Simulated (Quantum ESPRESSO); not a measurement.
# NdS2 (P4/nmm): the S K absorption edge, part 2 of 4

What does one-electron theory with a core hole give for the S K edge of NdS2 (P4/nmm)?

Quantum ESPRESSO 7.5; X-ray absorption near-edge structure, plane-wave PAW LDA, one-electron final states by a Lanczos continued fraction.

So far. Step 2 (The field without a hole): The mesh shows no gap, so the system is treated as a metal and the core electron is put at the Fermi level (neutral cell). Step 3 (Spectrum without a core hole, S atom 3): Main maxima below 24 eV (height): 5.2 eV (1.88), 9.1 eV (1.35), 10.7 eV (1.67), 18.0 eV (1.27) and 20.8 eV (1.19). A K edge sees empty p states on the absorber.

**5. Spectrum without a core hole, S atom 5**

Without a hole the spectrum is the empty density of states of the right symmetry on the absorber, weighted by matrix elements. It needs only the small cell and serves as the baseline.

The absorber has 4 S at 2.84 Å and 4 Nd at 2.98 Å (8-fold, site symmetry -4m2).

Input file xspectra.in:

```
&input_xspectra
   calculation='xanes_dipole', edge='K'
   prefix='x', outdir='tmp', xiabs=4, xe0=9.3299
   xonly_plot=.false., x_save_file='xanes.sav'
   xniter=3000, xcheck_conv=20, xerror=0.005
   xcoordcrys=.false., xepsilon(1)=1, xepsilon(2)=0, xepsilon(3)=0
/
&plot
   xnepoint=413, xemin=-10, xemax=45, terminator=.true., cut_occ_states=.true.
   xgamma=0.4
/
&pseudos
   filecore='../S.wfc'
/
&cut_occ
   cut_desmooth=0.1, cut_stepl=0.05, cut_stepu=0.05, cut_ierror=1e-5
/
7 7 4 0 0 0
```

Run with:

```console
OMP_NUM_THREADS=1 mpirun --oversubscribe --bind-to none -np 4 xspectra.x -nk 4 -in xspectra.in > xspectra.out
```

Output:

```text
     [... banner and references ...]
Reading input_file

     calculation: xanes_dipole

     xepsilon  [cartesian coordinates]:   1.000000   0.000000   0.000000

     xonly_plot: FALSE
        => complete calculation: Lanczos + spectrum plot

     filecore (core-wavefunction file): ../S.wfc

     main plot parameters:
        cut_occ_states: TRUE
        gamma_mode:  constant
        -> using xgamma [eV]:  0.40
        xemin [eV]: -10.00
        xemax [eV]:  45.00
        xnepoint:  413
        xe0 [eV]:   9.329900 (energy zero read in input file)

[...]
Results of STEP 1 successfully written in x_save_file
     x_save_file name:
     ->  xanes.sav
     x_save_file version:  2

     ... End STEP 1 ...

     ... Begin STEP 2 ...

     The spectrum is calculated using the following parameters:
        xe0 [eV]:    9.3299
        the occupied states are elimintate from the spectrum
        xemin [eV]: -10.00
        xemax [eV]:  45.00
        xnepoint:  413
        constant broadening parameter [eV]:    0.400
        Core level energy [eV]:  -2472.
         (from electron binding energy of neutral atoms in X-ray data booklet)

     Cross-section successfully written in xanes.dat

     ... End STEP 2 ...

                                END JOB XSpectra
```

Elapsed: 2.5 min, on 4 MPI ranks of Intel Xeon Platinum 8259CL at 2.50GHz (Skylake/Cascade Lake), shared host; peak memory 0.12 GiB.

The S K spectrum, S atom 5, no core hole (energy from the energy zero of the input (xe0, at the border of filled and empty states); intensity scaled to a mean of 1 over the first 20 eV; the points at xe0, where the cut of filled states can leave a spike, are interpolated; polarised curves are means over the symmetry-equivalent atoms):

```tsv
E (eV)	isotropic	ε ⊥ c	ε ∥ c
-2.0	0.11	0.15	0.03
-1.5	0.16	0.22	0.04
-1.0	0.26	0.37	0.04
-0.5	0.52	0.75	0.05
0.0	1.37	2.02	0.07
0.5	2.09	3.09	0.09
1.0	2.34	3.45	0.12
1.5	1.73	2.50	0.19
2.0	0.92	1.20	0.35
2.5	0.65	0.72	0.50
3.0	0.65	0.68	0.60
3.5	0.77	0.72	0.87
4.0	1.04	0.93	1.27
4.5	1.32	1.11	1.72
5.0	1.40	1.15	1.89
5.5	1.16	0.82	1.85
6.0	0.73	0.51	1.17
6.5	0.51	0.42	0.69
7.0	0.41	0.34	0.56
7.5	0.43	0.31	0.68
8.0	0.59	0.38	1.01
8.5	0.78	0.53	1.26
9.0	0.88	0.67	1.29
9.5	0.87	0.71	1.19
10.0	1.00	0.87	1.27
10.5	1.17	0.99	1.54
11.0	1.17	1.02	1.45
11.5	1.15	1.07	1.30
12.0	1.15	1.15	1.14
12.5	1.10	1.26	0.78
13.0	0.89	1.04	0.59
13.5	0.78	0.91	0.51
14.0	0.73	0.85	0.49
14.5	0.77	0.88	0.55
15.0	0.84	0.94	0.63
15.5	1.00	1.14	0.72
16.0	1.10	1.21	0.88
16.5	1.07	1.14	0.95
17.0	1.03	1.04	1.01
17.5	0.91	0.85	1.03
18.0	0.98	0.90	1.16
18.5	0.87	0.81	1.00
19.0	0.88	0.85	0.95
19.5	0.84	0.78	0.94
20.0	0.83	0.78	0.95
20.5	0.80	0.74	0.92
21.0	0.82	0.70	1.06
21.5	0.83	0.71	1.08
22.0	0.81	0.67	1.11
22.5	0.87	0.67	1.26
23.0	0.93	0.75	1.28
23.5	0.83	0.73	1.05
24.0	0.82	0.74	1.00
24.5	0.83	0.78	0.92
25.0	0.84	0.86	0.81
25.5	0.89	0.96	0.75
26.0	0.97	1.07	0.75
26.5	0.94	1.03	0.75
27.0	0.93	1.03	0.74
27.5	0.96	1.09	0.69
28.0	0.98	1.11	0.71
28.5	1.03	1.19	0.71
29.0	1.10	1.28	0.75
29.5	1.20	1.45	0.70
30.0	1.01	1.22	0.59
30.5	0.86	0.99	0.59
31.0	0.86	0.99	0.61
31.5	0.86	1.02	0.54
32.0	0.81	0.97	0.50
```

Main maxima below 24 eV (height): 0.9 eV (2.35), 5.1 eV (1.40), 10.7 eV (1.19), 16.0 eV (1.10), 18.0 eV (0.99) and 22.8 eV (0.94). 

**6. Another broadening**

The final state's lifetime shortens with energy, so measured features broaden above the edge; the saved Lanczos coefficients are redrawn with a width that grows.

Input file xspectra_plot.in:

```
&input_xspectra
   calculation='xanes_dipole', edge='K'
   prefix='x', outdir='tmp', xiabs=4, xe0=9.3299
   xonly_plot=.true., x_save_file='xanes.sav'
   xniter=3000, xcheck_conv=20, xerror=0.005
   xcoordcrys=.false., xepsilon(1)=1, xepsilon(2)=0, xepsilon(3)=0
/
&plot
   xnepoint=413, xemin=-10, xemax=45, terminator=.true., cut_occ_states=.true.
   gamma_mode='variable', gamma_energy(1)=4, gamma_energy(2)=25, gamma_value(1)=0.3, gamma_value(2)=2.5
/
&pseudos
   filecore='../S.wfc'
/
&cut_occ
   cut_desmooth=0.1, cut_stepl=0.05, cut_stepu=0.05, cut_ierror=1e-5
/
7 7 4 0 0 0
```

Run with:

```console
OMP_NUM_THREADS=1 xspectra.x -in xspectra_plot.in > xspectra_plot.out
```

Output:

```text
     [... banner and references ...]
Reading input_file
     -------------------------------------------------------------------------

     calculation: xanes_dipole

     xonly_plot: TRUE
        => only the spectrum plot

     main plot parameters:
        cut_occ_states: TRUE
        gamma_mode:  variable
        -> first, constant up to point ( 4.00, 0.30) [eV]
        -> then, linear up to point (25.00, 2.50) [eV]
        -> finally, constant up to xemax
        xemin [eV]: -10.00
        xemax [eV]:  45.00
        xnepoint:  413
[...]
xemin [eV]: -10.00
        xemax [eV]:  45.00
        xnepoint:  413
        energy-dependent broadening parameter:
         -> first, constant up to point ( 4.00, 0.30) [eV]
         -> then, linear up to point (25.00, 2.50) [eV]
         -> finally, constant up to xemax
        Core level energy [eV]:  -2472.
         (from electron binding energy of neutral atoms in X-ray data booklet)

     Cross-section successfully written in xanes.dat

     -------------------------------------------------------------------------
                                END JOB XSpectra
     -------------------------------------------------------------------------
[key lines of the parts left out:]
Fermi level [eV]:   9.6502
```

Wall time 7.3 s (1 MPI rank); peak memory 0.05 GiB.

With a Lorentzian half width 0.3 eV up to 4 eV, rising linearly to 2.5 eV at 25 eV, the maxima are 1.1 eV (2.62), 5.0 eV (1.41), 11.1 eV (1.06) and 16.3 eV (0.94).

**7. Reference energy of the supercell**

The photon energy needs a difference of total energies, so the cell and mesh of the coming hole run are first run without a hole.

Input file scf.in:

```
&control
   calculation='scf', prefix='x', pseudo_dir='../pp', outdir='tmp', tprnfor=.true.
/
&system
   ibrav=0, nat=12, ntyp=2, nbnd=57
   ecutwfc=44, ecutrho=250
   occupations='smearing', smearing='mv', degauss=0.015
/
&electrons
   conv_thr=1.2e-07, electron_maxstep=120
   mixing_beta=0.5
/
ATOMIC_SPECIES
Nd 1.0 Nd.lda-spdn-kjpaw.UPF
S 1.0 S.lda-nl-kjpaw.UPF
CELL_PARAMETERS angstrom
  -4.02200000 4.02200000 0.00000000
  -4.02200000 -4.02200000 0.00000000
  4.02200000 0.00000000 8.03100000
ATOMIC_POSITIONS crystal
Nd   0.11350000 0.11350000 0.72700000
Nd   0.61350000 0.61350000 0.72700000
Nd   0.38650000 0.88650000 0.27300000
Nd   0.88650000 0.38650000 0.27300000
S    0.93200000 0.93200000 0.36400000
S    0.43200000 0.43200000 0.36400000
S    0.56800000 0.06800000 0.63600000
S    0.06800000 0.56800000 0.63600000
S    0.00000000 0.50000000 0.00000000
S    0.50000000 0.00000000 0.00000000
S    0.00000000 0.00000000 0.00000000
S    0.50000000 0.50000000 0.00000000
K_POINTS automatic
5 5 5 0 0 0
```

Run with:

```console
OMP_NUM_THREADS=1 mpirun --oversubscribe --bind-to none -np 4 pw.x -nk 4 -in scf.in > scf.out
```

Output:

```text
     [... banner and references ...]
[banner, memory and clock lines left out]
Found identity + ( -0.5000 -0.5000  0.0000) symmetry
     This is a supercell, fractional translations are disabled
     using ibrav=0 with symmetry is DISCOURAGED, use correct ibrav instead

     G-vector sticks info

     bravais-lattice index     =            0
     lattice parameter (alat)  =      10.7487  a.u.
     unit-cell volume          =    1753.3974 (a.u.)^3
[...]
atom    1 type  1   force =    -0.00000282    0.00000000   -0.00553717
     atom    2 type  1   force =     0.00000282    0.00000000   -0.00553717
     atom    3 type  1   force =    -0.00000000    0.00000282    0.00553717
[...]
atom   11 type  2   force =    -0.00000000    0.00000000   -0.00000000
     atom   12 type  2   force =     0.00000000    0.00000000    0.00000000

     Total force =     0.011211     Total SCF correction =     0.000957

     XML data file, charge density, pseudopotentials, collected wavefunctions
[key lines of the parts left out:]
!    total energy              =   -2454.03828600 Ry
the Fermi energy is     9.4325 ev
convergence has been achieved in  11 iterations
```

Wall time 68 s (4 MPI ranks); peak memory 0.3 GiB; 4.5 min of CPU time.

Reference energy: -1133455.490 eV with the cores included.

**8. The atom with a core hole**

The frozen core must hold the hole, so the absorber gets a data set of its own.

Input file S.lda-nl-kjpaw-1sch.ld1.in:

```
&input
   title='S', zed=16., rel=1, iswitch=3, dft='PZ',
   config='1s1 2s2 2p6 3s2 3p5 3d-1'
/
&inputp
   file_pseudopw='S.lda-nl-kjpaw-1sch.UPF', author='',
   lpaw=.true.,
   pseudotype=3,
   lloc=2,
   which_augfun='PSQ',
   rmatch_augfun_nc=.true.,
   nlcc=.true.,
   new_core_ps=.true.,
   rcore=1.5,
   tm=.true.,
   zval=7,
   lgipaw_reconstruction=.true., use_paw_as_gipaw=.true.
/
5
3S  1  0  2.00  0.00  1.50  1.70  0.0
3S  1  0  0.00  6.00  1.50  1.70  0.0
3P  2  1  5.00  0.00  1.50  1.70  0.0
3P  2  1  0.00  3.00  1.50  1.70  0.0
3D  3  2  0.00  1.50  1.60  1.60  0.0
```

Run with:

```console
ld1.x < S.lda-nl-kjpaw-1sch.ld1.in > S.lda-nl-kjpaw-1sch.ld1.out
```

Output:

```text
     [... banner and references ...]
PAW data will be used for GIPAW calculation
     --------------------------- All-electron run ----------------------------

     S
     scalar relativistic calculation

     atomic number is 16.00
     dft =PZ   lsd =0 sic =0 latt =0  beta=0.20 tr2=1.0E-14
     Exchange-correlation= PZ
                           (   1   1   0   0   0   0   0)
     mesh =1151 r(mesh) =  99.72449 a.u. xmin = -7.00 dx = 0.01250
     1 Ry =  13.60569312 eV, c = 137.03599908

     n l     nl                  e(Ry)          e(Ha)          e(eV)
     1 0     1S 1( 1.00)      -188.2481       -94.1240     -2561.2453
     2 0     2S 1( 2.00)       -17.7543        -8.8771      -241.5591
     2 1     2P 1( 6.00)       -14.1126        -7.0563      -192.0117
[...]
final scf error:  5.9E-15 reached in  31 iterations

     Etot =    -614.015646 Ry,    -307.007823 Ha,   -8354.108453 eV

     Ekin =     615.127413 Ry,     307.563707 Ha,    8369.234816 eV
     Encl =   -1500.848416 Ry,    -750.424208 Ha,  -20420.082973 eV
     Eh   =     312.508739 Ry,     156.254369 Ha,    4251.897998 eV
     Exc  =     -40.803382 Ry,     -20.401691 Ha,    -555.158293 eV

     normalization and overlap integrals

     s(1S/1S) =  1.000000  <r> =   0.0954  <r2> =    0.0122  r(max) =   0.0625
     s(1S/2S) = -0.001135
     s(1S/3S) = -0.000363
     s(2S/2S) =  1.000000  <r> =   0.4577  <r2> =    0.2488  r(max) =   0.3734
     s(2S/3S) = -0.000195
     s(2P/2P) =  1.000000  <r> =   0.4094  <r2> =    0.2087  r(max) =   0.3019
     s(2P/3P) = -0.000144
     s(3S/3S) =  1.000000  <r> =   1.5705  <r2> =    2.8774  r(max) =   1.3033
     s(3P/3P) =  1.000000  <r> =   1.8394  <r2> =    4.0846  r(max) =   1.4225

[...]
final scf error:  5.9E-15 reached in  31 iterations

     Etot =    -614.015646 Ry,    -307.007823 Ha,   -8354.108453 eV

     Ekin =     615.127413 Ry,     307.563707 Ha,    8369.234816 eV
     Encl =   -1500.848416 Ry,    -750.424208 Ha,  -20420.082973 eV
     Eh   =     312.508739 Ry,     156.254369 Ha,    4251.897998 eV
     Exc  =     -40.803382 Ry,     -20.401691 Ha,    -555.158293 eV

     normalization and overlap integrals

     s(1S/1S) =  1.000000  <r> =   0.0954  <r2> =    0.0122  r(max) =   0.0625
     s(1S/2S) = -0.001135
     s(1S/3S) = -0.000363
     s(2S/2S) =  1.000000  <r> =   0.4577  <r2> =    0.2488  r(max) =   0.3734
     s(2S/3S) = -0.000195
     s(2P/2P) =  1.000000  <r> =   0.4094  <r2> =    0.2087  r(max) =   0.3019
     s(2P/3P) = -0.000144
     s(3S/3S) =  1.000000  <r> =   1.5705  <r2> =    2.8774  r(max) =   1.3033
     s(3P/3P) =  1.000000  <r> =   1.8394  <r2> =    4.0846  r(max) =   1.4225

     ------------------------ End of All-electron run ------------------------

     ---------------------- Testing the pseudopotential ----------------------

     S
     scalar relativistic calculation

     atomic number is 16.00   valence charge is  7.00
     dft = SLA  PZ   NOGX NOGC   lsd =0 sic =0 latt =0  beta=0.20 tr2=1.0E-14
     mesh =1151 r(mesh) =  99.72449 xmin = -7.00 dx = 0.01250

     n l     nl             e AE (Ry)        e PS (Ry)    De AE-PS (Ry)
     1 0     3S   1( 2.00)       -1.45077       -1.45078        0.00000
     2 1     3P   1( 5.00)       -0.64806       -0.64807        0.00000

     eps = 1.5E-17  iter =  4

     Etot =    -614.015646 Ry,    -307.007823 Ha,   -8354.108453 eV
     Etotps =   -63.747696 Ry,     -31.873848 Ha,    -867.331583 eV

     Ekin =      38.094790 Ry,      19.047395 Ha,     518.306018 eV
     Encl =     -86.334792 Ry,     -43.167396 Ha,   -1174.644681 eV
     Ehrt =      25.295685 Ry,      12.647842 Ha,     344.165322 eV
     Ecxc =     -40.803378 Ry,     -20.401689 Ha,    -555.158243 eV
     (Ecc =      -0.176558 Ry,      -0.088279 Ha,      -2.402190 eV)

     ---------------------- End of pseudopotential test ----------------------
```

It took 0.92 s on 1 MPI rank; peak memory 0.13 GiB.

Removing the core electron and adding it to the valence shell costs the free atom 2471.4 eV.

**9. Supercell with XCH, S atom 3**

The holes are 5.7 Å apart. The excited electron is kept in the cell, where it fills the lowest empty states and screens the hole.

Changes to scf.in since step 7:

```diff
@@ -4,3 +4,3 @@
 &system
-   ibrav=0, nat=12, ntyp=2, nbnd=57
+   ibrav=0, nat=12, ntyp=3, nbnd=58
    ecutwfc=44, ecutrho=250
@@ -14,2 +14,3 @@
 Nd 1.0 Nd.lda-spdn-kjpaw.UPF
+S0 1.0 S.lda-nl-kjpaw-1sch.UPF
 S 1.0 S.lda-nl-kjpaw.UPF
@@ -24,3 +25,3 @@
 Nd   0.88650000 0.38650000 0.27300000
-S    0.93200000 0.93200000 0.36400000
+S0   0.93200000 0.93200000 0.36400000
 S    0.43200000 0.43200000 0.36400000
```

Run with:

```console
OMP_NUM_THREADS=1 mpirun --oversubscribe --bind-to none -np 4 pw.x -nk 4 -in scf.in > scf.out
```

Output:

```text
     [... banner and references ...]
[banner, memory and clock lines left out]
using ibrav=0 with symmetry is DISCOURAGED, use correct ibrav instead

     G-vector sticks info

     bravais-lattice index     =            0
     lattice parameter (alat)  =      10.7487  a.u.
     unit-cell volume          =    1753.3974 (a.u.)^3
     number of atoms/cell      =           12
     number of atomic types    =            3
     number of electrons       =        93.00
     number of Kohn-Sham states=           58
     kinetic-energy cutoff     =      44.0000  Ry
     charge density cutoff     =     250.0000  Ry
     scf convergence threshold =      1.2E-07
     mixing beta               =       0.5000
     number of iterations used =            8  plain     mixing
     Exchange-correlation= SLA  PZ   NOGX NOGC
                           (   1   1   0   0   0   0   0)

     celldm(1)=  10.748700  celldm(2)=   0.000000  celldm(3)=   0.000000
     celldm(4)=   0.000000  celldm(5)=   0.000000  celldm(6)=   0.000000

     crystal axes: (cart. coord. in units of alat)
               a(1) = (  -0.707107   0.707107   0.000000 )
               a(2) = (  -0.707107  -0.707107   0.000000 )
               a(3) = (   0.707107   0.000000   1.411928 )

     reciprocal axes: (cart. coord. in units 2 pi/alat)
               b(1) = ( -0.707107  0.707107  0.354126 )
               b(2) = ( -0.707107 -0.707107  0.354126 )
               b(3) = (  0.000000  0.000000  0.708251 )

     PseudoPot. #1 for Nd:     Pseudo is Projector augmented-wave + core cor, Zval = 11.0

     ../pp/S.lda-nl-kjpaw-1sch.UPF
     Pseudo is Projector augmented-wave + core cor, Zval =  7.0
[...]
End of self-consistent calculation

          k = 0.0000 0.0000 0.0000 (  8621 PWs)   bands (ev):

   -28.4105 -28.3807 -28.2486 -27.8918  -9.7568  -9.7568  -9.6788  -9.4269
    -9.4228  -9.4228  -9.4155  -9.4090  -9.4090  -9.0385  -9.0090  -9.0090
    -6.4417  -3.9667  -2.3622  -2.2993  -2.2993  -2.2748  -2.2402  -0.7115
     3.5078   4.0412   4.0412   4.0871   4.5660   5.4039   5.5921   5.5921
     6.3447   6.3447   6.7694   6.7694   6.7915   7.1473   7.4794   7.4794
     7.5925   8.1743   8.1743   8.9110   9.4958  10.5618  10.5618  11.6483
    11.6511  11.6814  12.0129  12.1264  12.2851  12.6453  12.9081  12.9247
    12.9247  13.0738

     [... bands of 17 further k-points ...]

     the Fermi energy is    10.1982 ev

!    total energy              =   -2454.17103488 Ry
     total all-electron energy =    -83125.651698 Ry
     estimated scf accuracy    <       0.00000003 Ry
     smearing contrib. (-TS)   =       0.00055501 Ry
     internal energy E=F+TS    =   -2454.17158989 Ry

     The total energy is F=E-TS. E is the sum of the following terms:
     one-electron contribution =      11.19756812 Ry
     hartree contribution      =      46.85826114 Ry
     xc contribution           =    -315.06375225 Ry
     ewald contribution        =    -409.14629590 Ry
     one-center paw contrib.   =   -1788.01737100 Ry

     convergence has been achieved in  11 iterations

     Forces acting on atoms (cartesian axes, Ry/au):

     atom    1 type  1   force =     0.00000000    0.00000000    0.04597843
     atom    2 type  1   force =     0.00000000    0.00000000    0.01640201
     atom    3 type  1   force =    -0.00000000    0.00000000   -0.03583463
[...]
atom   11 type  3   force =     0.00306300   -0.00000000    0.00825574
     atom   12 type  3   force =    -0.00306300    0.00000000    0.00825574

     Total force =     0.074606     Total SCF correction =     0.000311

     XML data file, charge density, pseudopotentials, collected wavefunctions
```

Elapsed: 71 s, on 4 MPI ranks; peak memory 0.3 GiB.

Energy with the hole: -1130982.108 eV, cores included.

(Part 2 of 4 ends here.)

[Banner, clock and machine lines of the logs are left out without a mark of their own.]

[Logs are printed without paths, hosts, clocks, repeated set-up lines and the standing remarks that a program may print on its own settings, such as how far it seeks lower states.]

[Hosts, paths, dates, database ids (printed as entryN), source tags and the programs' standing remarks are cut or masked in the printed files.]

[Lists of maxima count a maximum above −3 eV only where it reaches 4 % of the highest in the window and stands out from its surroundings by 2 % of it (1.5 % where it reaches 55 %); shoulders and weaker maxima are passed over, and of the rest the first, up to two pre-edge ones and the few strongest are named.]
